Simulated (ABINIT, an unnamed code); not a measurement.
# DyAl: vibrational entropy S against temperature, fitted and tested on a withheld row

System: DyAl, 1 Dy and 1 Al in the cell, space group Pm-3m. Cell as run: a = 3.549, b = 3.549, c = 3.549 Å, angles 90.0, 90.0, 90.0°, 2 atoms.

Method: DFT PBEsol, scalar-relativistic, plane waves, PseudoDojo norm-conserving, 4f in core pseudopotentials (the lanthanide files made for PBE) (ABINIT 10.8.3). Settings shared by all rows: cutoff 19 Ha, 8×8×8 k-mesh, nonlocal form spherical harmonics, methfessel-paxton occupations, smearing width 0.01 Ha, 2×2×2 q-mesh, DOS mesh 13×13×13. The files freeze the 4f shell of Dy into the core, so its moment is left out. The base run prints -1.2 GPa, mostly the error of a finite basis; the relaxation, with a smoothed and higher cutoff, had brought the cell to rest. These are harmonic frequencies at zero temperature: anharmonic shifts and linewidths and thermal expansion are left out. Spin-orbit coupling is left out, which can matter for the heavy elements here. The 4f electrons are frozen in the core as for a trivalent ion, in files made for PBE, so their moments and any magnetic order are left out. The cutoff lies under the value recommended for these files.

Harmonic thermodynamic functions per atom, summed over the density of states scaled to three modes an atom; melting is ignored.

The table, with one value held back:

```tsv
temperature (K)	vibrational entropy S (J/mol-atom/K)
0	0.00
50	5.62
100	14.24
200	27.65
300	?
400	43.74
500	49.15
600	53.61
700	57.40
800	60.70
900	63.62
1000	66.23
```

**Question.** Choose a law, fit it, and give the withheld vibrational entropy S (temperature = 300 K).

**Law.** At high temperature the harmonic entropy is S = 3R [ln(T/θ₀) + 1] + b/T², with kθ₀ the geometric mean of ħω, so S − 3R ln T is a straight line in 1/T² (3R = 24.943 J/(mol K), T in K). Only rows from 300 K up are used. In symbols, S − 3R ln T = c0 + c1 (10⁴/T²), with vibrational entropy S in J/mol-atom/K.

**Fit.** Least squares on 7 rows: the means are 0.026951 for 10⁴/T² and -105.956 for S − 3R ln T; the sums about the means are Sxx = 0.00210642 and Sxy = 0.0147157. So c1 = Sxy/Sxx = 6.9861 and c0 = -105.956 − c1 × 0.026951 = -106.144.

```tsv
temperature (K)	10⁴/T²	S − 3R ln T	computed	fit	computed − fit
400	0.0625	-105.7075	43.74	43.740	0.000
500	0.04	-105.8635	49.15	49.149	0.001
600	0.027778	-105.9512	53.61	53.611	-0.001
700	0.020408	-106.0062	57.40	57.405	-0.005
800	0.015625	-106.0369	60.70	60.702	-0.002
900	0.012346	-106.0549	63.62	63.617	0.003
1000	0.01	-106.0729	66.23	66.229	0.001
```

The intercept is 3R (1 − ln θ₀), so θ₀ = exp(1 − c0/3R) = 192 K, or 133 cm⁻¹.

**Prediction.** At temperature = 300 K, 10⁴/T² = 0.11111, the fit gives S − 3R ln T = -105.3678, so the law predicts 36.904 J/mol-atom/K. The computed value is 36.88 J/mol-atom/K, 0.024 below the prediction (0.1 % of it). The row lies beyond the fitted rows, so this is an extrapolation.

So the prediction fails: the law follows the fitted rows but not this one.

Measured cost of this study's runs, whether or not they are used above (ABINIT, PBEsol, DyAl, 2 atoms, k-mesh 8×8×8, cutoff 19 Ha), on shared hosts:

| run | q-mesh | hardware | wall time |
| --- | --- | --- | --- |
| single point | – | 4 MPI ranks of Arm Neoverse V2 | 6 s |
| phonons by linear response | 2×2×2 | 4 MPI ranks of Arm Neoverse V2 | 4.1 min |
| phonon density of states | 2×2×2 | 1 thread of Arm Neoverse V2 | 0.54 s |

Each time is that of one step. Some steps read the files of earlier runs, which need not all be listed here.

[Host names and launcher messages were left out of these logs when they were recorded.]

[Logs are printed without paths, hosts, clocks, repeated set-up lines and the standing remarks that a program may print on its own settings, such as how far it seeks lower states.]

[Hosts, paths, dates, database ids (printed as entryN), source tags and the programs' standing remarks are cut or masked in the printed files.]
